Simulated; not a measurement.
# Mg2Ge (Fm-3m) as a reference phase

Wanted: Mg2Ge (Fm-3m) at rest, in the settings of the defect cells.

Calculated with an electronic-structure code; plane-wave PAW DFT, PBEsol; relaxation of a reference phase for chemical potentials; PAW set soft_1.

### 1. The structure

It takes space group Fm-3m (No. 225, cubic). The conventional cell has a = 6.369 Å, b = 6.369 Å, c = 6.369 Å, α = 90.00°, β = 90.00°, γ = 90.00°. Nearest to Mg lie 4 Ge at 2.76 Å. Nearest to Ge lie 8 Mg at 2.76 Å. Farther neighbours are not listed.

### 2. Reference phase

Lattice and positions are set free, within the symmetry that the program keeps.

pbesol/input.yaml

```yaml
crystal:
  lattice:
    - [0.0, 3.1842959, 3.1842959]
    - [3.1842959, 0.0, 3.1842959]
    - [3.1842959, 3.1842959, 0.0]
  atoms:
    - { symbol: Mg, position: [0.75, 0.75, 0.75] }
    - { symbol: Mg, position: [0.25, 0.25, 0.25] }
    - { symbol: Ge, position: [0.0, 0.0, 0.0] }
basis:
  ecutwfc: 420
  xc_grid: 2
hamiltonian:
  xc: pbesol
  pseudopotentials: { kind: paw, paw: { folder: soft_1 }, xc_functional: pbe }
kpoints:
  mp_grid: { grid: [11, 11, 11] }
scf:
  occupations: { method: fermi_dirac, width: 0.05 }
  max_iter: 150
output:
  forces: true
  stress: true
relax:
  f_tol: 0.01
  max_steps: 60
  cell: {}
checkpoint:
  write: "../pbesol.run"
  compress: false
  write_wavefunctions: false
  write_every: 100000
```

Started as:

```bash
dft run input.yaml --threads 4 --pin off --max-ram 6594MiB --backend cpu --events-out ev --progress --plain --runs-dir out
```

Numbers of over 12 decimals in the logs are rounded to 6 here.

Output:

```text
[... repeated set-up lines and file paths are left out, and long positions are rounded to six places ...]
Engine: dft, x86_64-unknown-linux-gnu
Pseudopotentials: kind: paw
Pseudopotential: Mg, paw, valence charge 10, recommended cutoff 420 eV (normal), soft_1/Mg.paw
Pseudopotential: Ge, paw, valence charge 14, recommended cutoff 420 eV (normal), soft_1/Ge.paw
Functional definition: PBEsol
  exchange = pbesol_x
  correlation = pbesol_c
Crystal: 3 atoms, lattice volume = 64.576 Å³
Basis set: ecut = 420 eV, 1243 PW (Γ), exchange–correlation on 64×64×64 points (8 copies of the dense FFT grid, shifted against one another)
Bands: 21, of which v1, the nominal top of the filled ones, is band 17 counted from 1 (16 counted from 0)
Symmetry: 48 space group operations
Space group: Fm-3m (ITA 225), of the structure as read, at distance tolerance 4.0e-5 Å
k-points: 56 of 1331
Non-local potential: Mg, projectors of the file, l = 0: 3, l = 1: 2, l = 2: 1
Non-local potential: Ge, projectors of the file, l = 0: 2, l = 1: 2, l = 2: 3, l = 3: 1
PAW form: soft (Blöchl's): semilocal exchange-correlation on the pseudo side does not see the compensation charge
PAW frozen core: Mg, regenerated for the run's functional, and the local potential with it (the file was generated under x = pbe(κ = 0.804, μ = 0.219515), c = pbe(β = 0.066725))
PAW frozen core: Ge, regenerated for the run's functional, and the local potential with it (the file was generated under x = pbe(κ = 0.804, μ = 0.219515), c = pbe(β = 0.066725))
PAW one-centre angular grid: Mg, 110 points (default); XC on 64 Gauss nodes
PAW one-centre angular grid: Ge, 590 points (default); XC on 64 Gauss nodes
Initial density: superposition of atomic densities (chi_scale 0.1, normalization cell, long waves kept (reshape's long-wave potential 0.00 eV rms))
Initial wavefunctions: pseudopotential atomic-orbital guess
Functional: x = pbesol(κ = 0.804, μ = 0.123457), c = pbesol(β = 0.046)
SCF iter   1: F=—  HF=-8078.548456 eV  |F-HF|=—  |Δ(HF+E_count)|=         —  Δρ=3.26e-2  dr2=5.53e-1  ethr=3.10e-3  ⟨swp⟩=6.1  Hψ=5228  notcnv=0
preconditioner: auto → none  [insulator: Δε(μ)=0.306 eV  Ē_g=7.535 eV  σ=0.050 eV  W_gap=0.91  n_scr=14 (ndim 8)  ℏωp=13.1 eV  f_vac=0.000  D(μ)=0.02/eV (n_scr^D=0)  ε∞_Penn≈4.0]
SCF iter   2: F=—  HF=-8078.453574 eV  |F-HF|=—  |Δ(HF+E_count)|=   9.49e-2  Δρ=1.32e-2  dr2=8.52e-2  ethr=1.63e-3  ⟨swp⟩=2.0  Hψ=2352  notcnv=0
SCF iter   3: F=—  HF=-8078.464480 eV  |F-HF|=—  |Δ(HF+E_count)|=   1.09e-2  Δρ=3.08e-3  dr2=5.22e-3  ethr=2.51e-4  ⟨swp⟩=2.0  Hψ=1904  notcnv=0
SCF iter   4: F=—  HF=-8078.463347 eV  |F-HF|=—  |Δ(HF+E_count)|=   1.13e-3  Δρ=1.36e-3  dr2=4.92e-4  ethr=1.54e-5  ⟨swp⟩=2.0  Hψ=1910  notcnv=0
SCF iter   5: F=—  HF=-8078.463677 eV  |F-HF|=—  |Δ(HF+E_count)|=   3.30e-4  Δρ=2.73e-4  dr2=4.52e-5  ethr=1.45e-6  ⟨swp⟩=2.0  Hψ=1680  notcnv=0
SCF iter   6: F=—  HF=-8078.463656 eV  |F-HF|=—  |Δ(HF+E_count)|=   2.10e-5  Δρ=1.33e-5  dr2=4.38e-8  ethr=2.94e-10  ⟨swp⟩=4.1  Hψ=5486  notcnv=0
SCF iter   7: F=-8078.463656 eV  HF=-8078.463656 eV  |F-HF|=1.12e-9  |Δ(HF+E_count)|=   7.14e-8  Δρ=2.35e-6  dr2=1.53e-9  ethr=1.29e-10  ⟨swp⟩=4.0  Hψ=3713  notcnv=0
SCF 1 converged in 7 iterations: F = -8078.463656 eV  dr2 = 1.53e-9
  greatest PAW one-centre occupation: 1.000 electrons in one spin orbital (limit 2), on the Mg atom at site 1 (counted from 0), in its partial waves of l = 0
relax step   1: F+E_penalty+E_count = -8078.46365566 eV  Δ(F+E_penalty+E_count) = +0.000e0 eV  max|allowed force component| = 3.701e-17 eV/Å  Δτ_max = 0.0000 Å  P = -0.118 GPa  Ω = 64.576 Å³  (7 SCF iters, dr2 threshold 1.00e-7 eV, accepted)
[... the SCF cycles and remarks between the steps are left out from here to the last step ...]
relax step   2: F+E_penalty+E_count = -8078.46371704 eV  Δ(F+E_penalty+E_count) = -6.138e-5 eV  max|allowed force component| = 3.084e-17 eV/Å  Δτ_max = 0.0000 Å  P = +0.025 GPa  Ω = 64.399 Å³  energy of the carried Pulay correction = +1.019e-5 eV  (3 SCF iters, dr2 threshold 3.47e-8 eV, accepted)
Initial wavefunctions: pseudopotential atomic-orbital guess (no wavefunctions were taken with the density)
iter 1 solved again at ethr=3.25e-8 eV; its pass at ethr=3.10e-3 eV (dr2=1.11e-5 eV) is discarded
SCF iter   1: F=—  HF=-8078.463711 eV  |F-HF|=—  |Δ(HF+E_count)|=         —  Δρ=5.16e-6  dr2=1.58e-8  ethr=3.25e-8  ⟨swp⟩=4.1  Hψ=8938  notcnv=0
SCF iter   2: F=—  HF=-8078.463707 eV  |F-HF|=—  |Δ(HF+E_count)|=   4.22e-6  Δρ=2.74e-6  dr2=3.21e-9  ethr=4.65e-11  ⟨swp⟩=2.5  Hψ=2140  notcnv=0
SCF iter   3: F=—  HF=-8078.463707 eV  |F-HF|=—  |Δ(HF+E_count)|=  6.44e-10  Δρ=6.25e-7  dr2=2.08e-10  ethr=9.44e-12  ⟨swp⟩=2.0  Hψ=1664  notcnv=0
SCF iter   4: F=-8078.463707 eV  HF=-8078.463707 eV  |F-HF|=1.82e-12  |Δ(HF+E_count)|=  9.28e-11  Δρ=1.94e-7  dr2=1.51e-11  ethr=1.00e-12  ⟨swp⟩=6.2  Hψ=5301  notcnv=0
SCF 3 converged in 4 iterations: F = -8078.463707 eV  dr2 = 1.51e-11
relax step   3: F+E_penalty+E_count = -8078.46370712 eV  Δ(F+E_penalty+E_count) = +9.918e-6 eV  max|allowed force component| = 4.009e-17 eV/Å  Δτ_max = 0.0000 Å  P = +0.025 GPa  Ω = 64.399 Å³  stress off target by 2.54e-2 GPa  SCF on the basis re-selected at this cell (its energy is not comparable with the rows above)  (4 SCF iters)
basis re-selected at this cell: Δ(F+E_penalty+E_count) = +9.918e-6 eV, ΔP = +0.000 GPa vs the last step (what re-selecting the basis moved, of the pressure what is left beyond the Pulay correction that the steps carried, after the strain that the cell walked [...]
SCF converged after 4 iterations
Free energy (F): -8078.463707 eV
Harris-Foulkes:  -8078.463707 eV  (|F-HF|=1.82e-12)
Internal energy: -8078.462814 eV  (E = F + TS)
E sigma→0 (E₀):  -8078.463261 eV
Entropy (-TS):   -0.000893 eV (-0.298 meV/atom)
Fermi energy:    6.946885 eV
--- Per-component energies (eV) ---
  E_band       = -849.738174
  E_kinetic    = 233.674467
  E_local      = -5693.162642  (includes V_loc(G=0)·N_el)
  E_nonlocal   = 610.529003
  E_hartree    = 2254.979979
  E_xc         = -124.040198
  E_vxc        = -133.852153  (∫ρ·V_xc dr)
  E_paw        = -2552.245652  (= ΣΔE_a)
  E_vpaw       = -376.886356  (= ΣTr[D̂ρ^β])
  E_aug_tail   = -0.000311  (compensation charges beyond the density's cutoff)
  E_ewald      = -2809.233124
  E_core_change = 1.035662  (= ΣΔE_core)
  E_smearing   = -0.000893  (= −TS)
  E_closure    = -0.000000  (closes the sum)
  Σ components = -8078.463707   (vs F -8078.463707, Δ=0.00e0)
--- Forces (eV/Å), atoms counted from 1 ---
  atom   1  Mg    -0.00000000    -0.00000000    -0.00000000
  atom   2  Mg     0.00000000    -0.00000000     0.00000000
  atom   3  Ge    -0.00000000     0.00000000     0.00000000
  max |Σ_I F_I| component: 1.85e-17 eV/Å
--- Stress (GPa, compression-positive) ---
        0.025381      -0.000000      -0.000000
       -0.000000       0.025381      -0.000000
       -0.000000      -0.000000       0.025381
  P = ⅓ Tr σ = 0.0254 GPa (0.254 kbar)
--- Relaxed structure (2 steps of the walk, 2 accepted, 1 SCFs on fresh bases) ---
  F+E_penalty+E_count = -8078.46370712 eV   max|allowed force component| = 4.009e-17 eV/Å   (the final SCF, on the basis selected at the relaxed cell)
  cell:  # Å, volume = 64.3993 Å³
    - [0, 3.181391, 3.181391]
    - [3.181391, 0, 3.181391]
    - [3.181391, 3.181391, 0]
  atoms:
    - { symbol: Mg, position: [0.750000, 0.750000, 0.750000] }
    - { symbol: Mg, position: [0.25, 0.25, 0.25] }
    - { symbol: Ge, position: [0, 0, 0] }
```

Run time: 2.2 s. Hardware: 4 threads of Intel Xeon Platinum 8488C (Sapphire Rapids), shared host; peak memory 0.46 GiB; 7.2 s of CPU time.

Little changed from the start: no atom moved by 0.005 Å and no cell edge by 0.1 %.

This step gave:

```yaml
energy_per_atom_on_the_program_s_zero: -2692.8211 eV
```

### 3. Results

- formation energy from Mg (hcp) and Ge (diamond): -0.284 eV/atom
- volume per atom, start and end: 21.53 and 21.47 Å³
- cell vectors at the end, lengths: 4.499, 4.499, 4.499 Å

In words: The energy per atom is on the program's own zero and has a meaning only in differences between runs alike.

[Logs are printed without paths, hosts, clocks, repeated set-up lines and the standing remarks that a program may print on its own settings, such as how far it seeks lower states.]

[Elemental Th, Pa, Ac and Ra were run at their measured lattice, without relaxation.]

[Hosts, paths, dates, database ids (printed as entryN), source tags and the programs' standing remarks are cut or masked in the printed files.]
